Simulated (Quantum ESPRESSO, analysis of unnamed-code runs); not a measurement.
**MgAl2C2 (P-3m1):H_i (+1), modes by finite differences (Quantum ESPRESSO)**

Aim: the highest vibrational modes at H_i in MgAl2C2 (P-3m1), charge +1, from forces under small displacements. Model: a cell of 90 host atoms with 1 H put in.

Main program and level: Quantum ESPRESSO 7.5; Quantum ESPRESSO plane-wave DFT, PBEsol, GBRV 1.5 PBEsol potentials; relaxation and finite-displacement force constants of a defect supercell.

**1. The structure**

The cell holds 91 atoms: 18 Mg, 36 Al, 36 C and 1 H. Its edges and angles: a = 10.125 Å, b = 10.125 Å, c = 11.543 Å, α = 90.0°, β = 90.0°, γ = 120.0°. It derives from MgAl2C2. Nearest the centre at fractional (0.500, 0.333, 0.345): H91 at 0.16 Å, C45 at 0.92 Å, Al33 at 1.02 Å, Al42 at 2.14 Å, Mg46 at 2.37 Å, Mg76 at 2.45 Å, C35 at 2.47 Å, Al73 at 2.58 Å. The cell carries charge +1.

The host's cell was relaxed beforehand at this level; the supercell's shortest repeat is 10.1 Å, and it is sampled at the zone centre.

**2. Relaxation**

Harmonic modes want a structure without forces; the start is slightly displaced and has no symmetry.

The input, pw.in:

```
&CONTROL
  calculation = 'relax'
  prefix = 'pwscf'
  outdir = './tmp'
  pseudo_dir = './pseudo'
  tprnfor = .true.
  disk_io = 'low'
  nstep = 90
  forc_conv_thr = 0.00047
  etot_conv_thr = 0.0001
/
&SYSTEM
  ibrav = 0
  nat = 91
  ntyp = 4
  ecutwfc = 45
  ecutrho = 360
  nbnd = 224
  occupations = 'smearing'
  smearing = 'fd'
  degauss = 0.00073499
  tot_charge = 1
  nosym = .true.
/
&ELECTRONS
  conv_thr = 9d-08
  electron_maxstep = 100
  mixing_beta = 0.5
/
&IONS
  ion_dynamics = 'bfgs'
/
ATOMIC_SPECIES
Mg    24.3050 mg_pbesol_v1.4.uspp.F.UPF
Al    26.9815 al_pbesol_v1.uspp.F.UPF
C     12.0110 c_pbesol_v1.2.uspp.F.UPF
H      1.0080 h_pbesol_v1.4.uspp.F.UPF
CELL_PARAMETERS angstrom
  10.1246582108    0.0000000000    0.0000000000
  -5.0623291054    8.7682110813    0.0000000000
   0.0000000000    0.0000000000   11.5434656184
ATOMIC_POSITIONS crystal
Mg     0.0002573583    0.0005110715   -0.0003562247
Al     0.2205138751    0.1103332932    0.1736754579
Al     0.1123465847    0.2245149634    0.3243963693
C      0.1106108495    0.2230602085    0.1350905383
C      0.2190236581    0.1031522342    0.3651831593
[... 6 atom lines left out ...]
Al     0.2219313585    0.4462593494    0.1739146996
[... 2 atom lines left out ...]
C      0.2204723921    0.4445746983    0.3671389184
[... 7 atom lines left out ...]
Al     0.1134222371    0.8908480502    0.3233161201
[... 8 atom lines left out ...]
Al     0.5571096964    0.1111018728    0.1757221079
Al     0.4363646341    0.2251875949    0.3140673906
C      0.4411686013    0.2217013471    0.1334573876
C      0.5663712081    0.1303119191    0.3599693566
Mg     0.3325846361    0.0003513897    0.5006406394
[... 2 atom lines left out ...]
C      0.4435947552    0.2204182899    0.6349644307
[... 1 atom line left out ...]
Mg     0.3329601001    0.3323222462   -0.0001541259
Al     0.5359181181    0.4347668068    0.1773214759
Al     0.4322975342    0.5627971295    0.3136912534
C      0.4448423687    0.5541091436    0.1356390357
C      0.5499528426    0.4312989317    0.3734891608
Mg     0.3437315708    0.3327704628    0.4982203161
Al     0.5544845999    0.4427762256    0.6763915833
[... 1 atom line left out ...]
C      0.4424239780    0.5533697200    0.6362602680
[... 3 atom lines left out ...]
Al     0.4417118957    0.8875085983    0.3271853031
[... 1 atom line left out ...]
C      0.5563967567    0.7752903406    0.3651022528
[... 7 atom lines left out ...]
Al     0.7801028944    0.2233863906    0.3255331251
C      0.7757607435    0.2198580546    0.1358606401
[... 6 atom lines left out ...]
Mg     0.6673665592    0.3347698763   -0.0021360102
Al     0.8859846822    0.4448880327    0.1750217162
Al     0.7761217577    0.5558851686    0.3194450337
C      0.7753929367    0.5552704560    0.1333641126
C      0.8868865613    0.4453095247    0.3652934301
Mg     0.6654470613    0.3248712742    0.4957244721
[... 2 atom lines left out ...]
C      0.7795867768    0.5531728773    0.6357805590
[... 5 atom lines left out ...]
C      0.8909049055    0.7778583859    0.3638495651
Mg     0.6662400745    0.6686008353    0.5002048258
[... 4 atom lines left out ...]
H      0.4942802309    0.3220024771    0.3561659636
K_POINTS gamma
```

Command:

```
$ OMP_NUM_THREADS=1 mpirun -n 4 pw.x -in pw.in > pw.out
```

The log of the run:

```text
[shortened: banners, details of potentials and solvers, and blank lines are left out]
     gamma-point specific algorithms are used
     one sub-group per band group will be used
     scalapack distributed-memory algorithm (size of sub-group:  2*  2 procs)
     bravais-lattice index     =            0
     lattice parameter (alat)  =      19.1328  a.u.
     unit-cell volume          =    6915.5095 (a.u.)^3
     number of atoms/cell      =           91
     number of atomic types    =            4
     number of electrons       =       432.00
     number of Kohn-Sham states=          224
     kinetic-energy cutoff     =      45.0000  Ry
     charge density cutoff     =     360.0000  Ry
     scf convergence threshold =      9.0E-08
     mixing beta               =       0.5000
     number of iterations used =            8  plain     mixing
     energy convergence thresh.=      1.0E-04
     force convergence thresh. =      4.7E-04
     Exchange-correlation= SLA  PW   PSX  PSC
                           (   1   4  10   8   0   0   0)
     nstep                     =           90
     crystal axes: (cart. coord. in units of alat)
               a(1) = (   1.000000   0.000000   0.000000 )
               a(2) = (  -0.500000   0.866025   0.000000 )
               a(3) = (   0.000000   0.000000   1.140134 )
     PseudoPot. # 1 for Mg read from file:
     mg_pbesol_v1.4.uspp.F.UPF
     Pseudo is Ultrasoft, Zval = 10.0
[...]
PseudoPot. # 2 for Al read from file:
     al_pbesol_v1.uspp.F.UPF
     Pseudo is Ultrasoft + core correction, Zval =  3.0
[...]
PseudoPot. # 3 for C  read from file:
     c_pbesol_v1.2.uspp.F.UPF
     Pseudo is Ultrasoft + core correction, Zval =  4.0
     PseudoPot. # 4 for H  read from file:
     h_pbesol_v1.4.uspp.F.UPF
     Pseudo is Ultrasoft, Zval =  1.0
     atomic species   valence    mass     pseudopotential
     Mg               10.00    24.30500     Mg( 1.00)
     Al                3.00    26.98150     Al( 1.00)
     C                 4.00    12.01100     C ( 1.00)
     H                 1.00     1.00800     H ( 1.00)
     No symmetry found
     site n.     atom                  positions (alat units)
         1        Mg     tau(   1) = (   0.0000018   0.0004426  -0.0004061  )
         2        Al     tau(   2) = (   0.1653472   0.0955514   0.1980133  )
         3        Al     tau(   3) = (   0.0000891   0.1944357   0.3698553  )
         4        C      tau(   4) = (  -0.0009193   0.1931758   0.1540213  )
[...]
number of k points=     1  Fermi-Dirac smearing, width (Ry)=  0.0007
                       cart. coord. in units 2pi/alat
        k(    1) = (   0.0000000   0.0000000   0.0000000), wk =   2.0000000
     Dense  grid:   398874 G-vectors     FFT dimensions: ( 120, 120, 135)
     Smooth grid:   140936 G-vectors     FFT dimensions: (  81,  81,  96)
     starting charge     427.5097, renormalised to     432.0000
     Self-consistent Calculation
     iteration #  1     ecut=    45.00 Ry     beta= 0.50
     total energy              =   -2900.66812802 Ry
     estimated scf accuracy    <      19.18894180 Ry
     iteration #  2     ecut=    45.00 Ry     beta= 0.50
     total energy              =   -2906.07021394 Ry
     estimated scf accuracy    <       1.82319020 Ry
     iteration #  3     ecut=    45.00 Ry     beta= 0.50
     total energy              =   -2906.18379939 Ry
     estimated scf accuracy    <       0.31165518 Ry
[...]
estimated scf accuracy    <       0.00001903 Ry
[... 383 further cycles ...]
     iteration #  6     ecut=    45.00 Ry     beta= 0.50
     total energy              =   -2906.91736417 Ry
     estimated scf accuracy    <          9.3E-09 Ry
     iteration #  7     ecut=    45.00 Ry     beta= 0.50
     total energy              =   -2906.91736417 Ry
     estimated scf accuracy    <          1.4E-09 Ry
     iteration #  8     ecut=    45.00 Ry     beta= 0.50
     End of self-consistent calculation
          k = 0.0000 0.0000 0.0000 ( 17625 PWs)   bands (ev):
   -66.4773 -66.4745 -66.4743 -66.3530 -66.3523 -66.3520 -66.3520 -66.3517
   -66.3505 -66.3491 -66.3482 -66.3479 -66.3311 -66.3305 -66.3302 -66.3250
   -66.3237 -66.3232 -33.4643 -33.4619 -33.4607 -33.4389 -33.4361 -33.4357
   -33.4291 -33.4261 -33.4256 -33.3265 -33.3254 -33.3250 -33.3242 -33.3236
[...]
the Fermi energy is     8.8300 ev
!    total energy              =   -2906.91736417 Ry
     estimated scf accuracy    <          2.0E-10 Ry
     smearing contrib. (-TS)   =       0.00000000 Ry
     internal energy E=F+TS    =   -2906.91736417 Ry
     The total energy is F=E-TS. E is the sum of the following terms:
     one-electron contribution =   -1772.92231794 Ry
     hartree contribution      =    1025.64322759 Ry
     xc contribution           =    -587.45491701 Ry
     ewald contribution        =   -1572.18335682 Ry
     convergence has been achieved in   8 iterations
     Forces acting on atoms (cartesian axes, Ry/au):
     atom    1 type  1   force =     0.00010156   -0.00014279    0.00003893
     atom    2 type  2   force =    -0.00010914   -0.00006698    0.00012555
     atom    3 type  2   force =    -0.00009462    0.00001996   -0.00021213
     atom    4 type  3   force =     0.00005234    0.00005135   -0.00010131
[...]
Total force =     0.002430     Total SCF correction =     0.000040
     Energy error            =      1.5E-05 Ry
     Gradient error          =      5.3E-04 Ry/Bohr
     number of scf cycles    =  46
     number of bfgs steps    =  45
     energy             old  =   -2906.9173490988 Ry
     energy             new  =   -2906.9173641738 Ry
     CASE: energy            _new < energy            _old
     new trust radius        =       0.0025171979 bohr
     new conv_thr            =       0.0000000009 Ry
ATOMIC_POSITIONS (crystal)
Mg              -0.0014236629       -0.0014139407       -0.0023522583
Al               0.2201169619        0.1093849097        0.1731079867
Al               0.1083536875        0.2200147823        0.3210152072
C                0.1097227524        0.2206768575        0.1333002961
[...]
Self-consistent Calculation
     iteration #  1     ecut=    45.00 Ry     beta= 0.50
     total energy              =   -2906.91737187 Ry
     estimated scf accuracy    <       0.00000705 Ry
     iteration #  2     ecut=    45.00 Ry     beta= 0.50
     total energy              =   -2906.91737262 Ry
     estimated scf accuracy    <       0.00000351 Ry
     iteration #  3     ecut=    45.00 Ry     beta= 0.50
     total energy              =   -2906.91737339 Ry
     estimated scf accuracy    <       0.00000095 Ry
[...]
estimated scf accuracy    <       0.00000010 Ry
     iteration #  5     ecut=    45.00 Ry     beta= 0.50
     total energy              =   -2906.91737355 Ry
     estimated scf accuracy    <       0.00000002 Ry
     iteration #  6     ecut=    45.00 Ry     beta= 0.50
     total energy              =   -2906.91737355 Ry
     estimated scf accuracy    <          6.9E-09 Ry
     iteration #  7     ecut=    45.00 Ry     beta= 0.50
     End of self-consistent calculation
          k = 0.0000 0.0000 0.0000 ( 17625 PWs)   bands (ev):
   -66.4763 -66.4743 -66.4738 -66.3534 -66.3525 -66.3523 -66.3513 -66.3504
   -66.3502 -66.3495 -66.3486 -66.3482 -66.3307 -66.3301 -66.3299 -66.3243
   -66.3238 -66.3235 -33.4634 -33.4615 -33.4603 -33.4379 -33.4359 -33.4353
   -33.4281 -33.4259 -33.4253 -33.3269 -33.3257 -33.3252 -33.3236 -33.3235
[...]
the Fermi energy is     8.8299 ev
!    total energy              =   -2906.91737355 Ry
     estimated scf accuracy    <          6.0E-10 Ry
     smearing contrib. (-TS)   =       0.00000000 Ry
     internal energy E=F+TS    =   -2906.91737355 Ry
     The total energy is F=E-TS. E is the sum of the following terms:
     one-electron contribution =   -1772.93987467 Ry
     hartree contribution      =    1025.65281245 Ry
     xc contribution           =    -587.45420914 Ry
     ewald contribution        =   -1572.17610219 Ry
     convergence has been achieved in   7 iterations
     Forces acting on atoms (cartesian axes, Ry/au):
     atom    1 type  1   force =     0.00005455   -0.00011832    0.00005735
     atom    2 type  2   force =    -0.00019342   -0.00005352    0.00016551
     atom    3 type  2   force =    -0.00009199   -0.00005276   -0.00015231
     atom    4 type  3   force =     0.00008024    0.00011783   -0.00021222
[...]
Total force =     0.002063     Total SCF correction =     0.000068
     Energy error            =      9.4E-06 Ry
     Gradient error          =      3.5E-04 Ry/Bohr
     bfgs converged in  47 scf cycles and  46 bfgs steps
     (criteria: energy <  1.0E-04 Ry, force <  4.7E-04 Ry/Bohr)
     End of BFGS Geometry Optimization
     Final energy             =   -2906.9173735525 Ry
Begin final coordinates
ATOMIC_POSITIONS (crystal)
Mg              -0.0014236629       -0.0014139407       -0.0023522583
Al               0.2201169619        0.1093849097        0.1731079867
Al               0.1083536875        0.2200147823        0.3210152072
C                0.1097227524        0.2206768575        0.1333002961
[...]
End final coordinates
   JOB DONE.
```

Run time: 44 min. Hardware: 4 MPI ranks of Arm Neoverse V2, shared host; peak memory 2.3 GiB; 2.9 h of CPU time.

Relaxation path (22 of 47):

```
step  energy less that of the first step (eV)
   0                                   0.0000
   2                                  -6.5075
   4                                  -7.9610
   7                                  -8.3519
   9                                  -8.5904
  11                                  -8.8120
  13                                  -8.9911
  15                                  -9.0948
  18                                  -9.1407
  20                                  -9.1608
  22                                  -9.1772
  24                                  -9.1921
  26                                  -9.2034
  28                                  -9.2143
  31                                  -9.2307
  33                                  -9.2375
  35                                  -9.2419
  37                                  -9.2457
  39                                  -9.2484
  42                                  -9.2510
  44                                  -9.2516
  46                                  -9.2520
```

The atoms that moved most (Å):

```
atom      dx      dy      dz  length
 H91  -0.011   1.059   1.197   1.598
Mg46  -0.270  -0.098   0.037   0.289
Al42   0.144   0.073  -0.111   0.196
 C35  -0.009  -0.176   0.030   0.179
Al43   0.122  -0.057   0.100   0.168
 C45  -0.014   0.104  -0.131   0.168
Al33   0.091  -0.075   0.096   0.152
Mg86   0.009   0.147   0.012   0.148
```

First to last step the energy falls by 9.252 eV; the largest move, 1.60 Å, is that of H91.

**3. Displaced atoms**

Forces at +u and −u give one row of force constants by a central difference; the threshold is tighter, since small differences of forces are read.

5 atoms, the light atom and those nearest to it (C45, Mg46, Mg76, Mg86 and H91) are moved by ±0.015 Å along x, y and z, one at a time: 30 runs. The first:

The input, pw.in:

```
&CONTROL
  calculation = 'scf'
  prefix = 'pwscf'
  outdir = './tmp'
  pseudo_dir = './pseudo'
  tprnfor = .true.
  disk_io = 'low'
/
&SYSTEM
  ibrav = 0
  nat = 91
  ntyp = 4
  ecutwfc = 45
  ecutrho = 360
  nbnd = 224
  occupations = 'smearing'
  smearing = 'fd'
  degauss = 0.00073499
  tot_charge = 1
  nosym = .true.
/
&ELECTRONS
  conv_thr = 2d-09
  electron_maxstep = 100
  mixing_beta = 0.5
  startingpot = 'file'
  startingwfc = 'file'
/
ATOMIC_SPECIES
Mg    24.3050 mg_pbesol_v1.4.uspp.F.UPF
Al    26.9815 al_pbesol_v1.uspp.F.UPF
C     12.0110 c_pbesol_v1.2.uspp.F.UPF
H      1.0080 h_pbesol_v1.4.uspp.F.UPF
CELL_PARAMETERS angstrom
  10.1246582108    0.0000000000    0.0000000000
  -5.0623291054    8.7682110813    0.0000000000
   0.0000000000    0.0000000000   11.5434656184
ATOMIC_POSITIONS crystal
Mg    -0.0014236629   -0.0014139407   -0.0023522583
Al     0.2201169619    0.1093849097    0.1731079867
[... 30 atom lines left out ...]
Al     0.4411112534    0.2166569791    0.3223675810
[... 8 atom lines left out ...]
Al     0.5543308945    0.4431385999    0.1676881828
[... 2 atom lines left out ...]
C      0.5559471321    0.4431403851    0.3621623863
Mg     0.3115462175    0.3216457132    0.5014567637
[... 29 atom lines left out ...]
Mg     0.6754253557    0.3217855147    0.5013793917
[... 14 atom lines left out ...]
H      0.5536350760    0.4428095198    0.4598591573
K_POINTS gamma
```

The log of the run:

```text
[shortened: banners, details of potentials and solvers, and blank lines are left out]
[banner, memory and clock lines left out]
     gamma-point specific algorithms are used
     one sub-group per band group will be used
     bravais-lattice index     =            0
     lattice parameter (alat)  =      19.1328  a.u.
     unit-cell volume          =    6915.5095 (a.u.)^3
     number of atoms/cell      =           91
     number of atomic types    =            4
     number of electrons       =       432.00
     number of Kohn-Sham states=          224
     kinetic-energy cutoff     =      45.0000  Ry
     charge density cutoff     =     360.0000  Ry
     scf convergence threshold =      2.0E-09
     mixing beta               =       0.5000
     number of iterations used =            8  plain     mixing
     Exchange-correlation= SLA  PW   PSX  PSC
                           (   1   4  10   8   0   0   0)
     crystal axes: (cart. coord. in units of alat)
[...]
The initial density is read from file :
     ./tmp/pwscf.save/charge-density
     Self-consistent Calculation
     iteration #  1     ecut=    45.00 Ry     beta= 0.50
     total energy              =   -2906.91471489 Ry
     estimated scf accuracy    <       0.00884055 Ry
     iteration #  2     ecut=    45.00 Ry     beta= 0.50
[...]
total energy              =   -2906.91725776 Ry
     estimated scf accuracy    <          4.4E-09 Ry
     iteration # 11     ecut=    45.00 Ry     beta= 0.50
[...]
k = 0.0000 0.0000 0.0000 ( 17625 PWs)   bands (ev):
   -66.4820 -66.4763 -66.4659 -66.3532 -66.3527 -66.3523 -66.3511 -66.3506
[...]
the Fermi energy is     8.8300 ev
!    total energy              =   -2906.91725776 Ry
     estimated scf accuracy    <          1.4E-10 Ry
[...]
convergence has been achieved in  11 iterations
     Forces acting on atoms (cartesian axes, Ry/au):
     atom    1 type  1   force =     0.00005946   -0.00014365    0.00003370
[...]
Total force =     0.009492     Total SCF correction =     0.000038
```

Run time: 67 s. Hardware: 4 MPI ranks; peak memory 2.1 GiB.

Force on H91 when it is itself moved (eV/Å):

```
move       Fx       Fy       Fz
  −x   0.0310   0.0026  -0.0076
  +x  -0.0218   0.0018  -0.0031
  −y   0.0049   0.0272  -0.0063
  +y   0.0042  -0.0253  -0.0044
  −z   0.0021   0.0005   0.4035
  +z   0.0066   0.0025  -0.3709
```

The 30 runs took 35 min together.

**4. The modes**

The force constants among the moved atoms are symmetrised, corrected on the diagonal by the sum over all atoms, weighted by the masses and diagonalised.

Frequencies (cm⁻¹): 209, 210, 220, 235, 235, 275, 276, 276, 301, 413, 553, 554, 701, 711, 2741.

The highest, neighbours within 1.3 cm⁻¹ together:

```
mode (cm⁻¹)  modes   mostly on  share
       2741      1         H91   0.93
        711      1         H91   0.95
        701      1         H91   0.94
        554      1         C45   0.99
        553      1         C45   0.98
        413      1         C45   0.84
        301      1  3 Mg atoms   0.93
        276      3  3 Mg atoms   0.99
```

With one mass changed (modes that lie mostly on that atom and can be followed):

```
atom  new mass (u)  mode (cm⁻¹)  with the new mass (cm⁻¹)  old over new
 H91         2.014         2740                      2011         1.363
 H91         2.014          711                       517         1.374
 H91         2.014          701                       511         1.372
```

**5. Summary of results**

| Property | Result |
| --- | --- |
| atoms displaced | 5 |
| highest modes | 2741, 711, 701, 554 cm⁻¹ |
| highest mode lies on | H91, share 0.93 |

The highest mode lies at 2741 cm⁻¹, with a share of 0.93 on H91. In the relaxed cell the nearest neighbours of H91 are C45 at 1.13 Å, Mg46 at 2.18 Å and Mg86 at 2.18 Å. A mass of 2.01 u on H91 moves the 2740 cm⁻¹ mode to 2011 cm⁻¹, a ratio of 1.363 against 1.414 for the atom alone on a fixed wall. The host's spectrum isn't part of this session; modes inside it are discrete here only because the other atoms are held. The runs told in this session's steps took 78 min of wall time together, on 4 MPI ranks. Limits: harmonic modes at zero temperature, one cell at the zone centre, and PBEsol's own bond lengths, which move frequencies by a few per cent; hydrogen in a bridge or a short hydrogen bond is strongly anharmonic, and modes on the outer displaced atoms depend on the cut.

[Logs are printed without paths, hosts, clocks, repeated set-up lines and the standing remarks that a program may print on its own settings, such as how far it seeks lower states.]

[Hosts, paths, dates, database ids (printed as entryN), source tags and the programs' standing remarks are cut or masked in the printed files.]
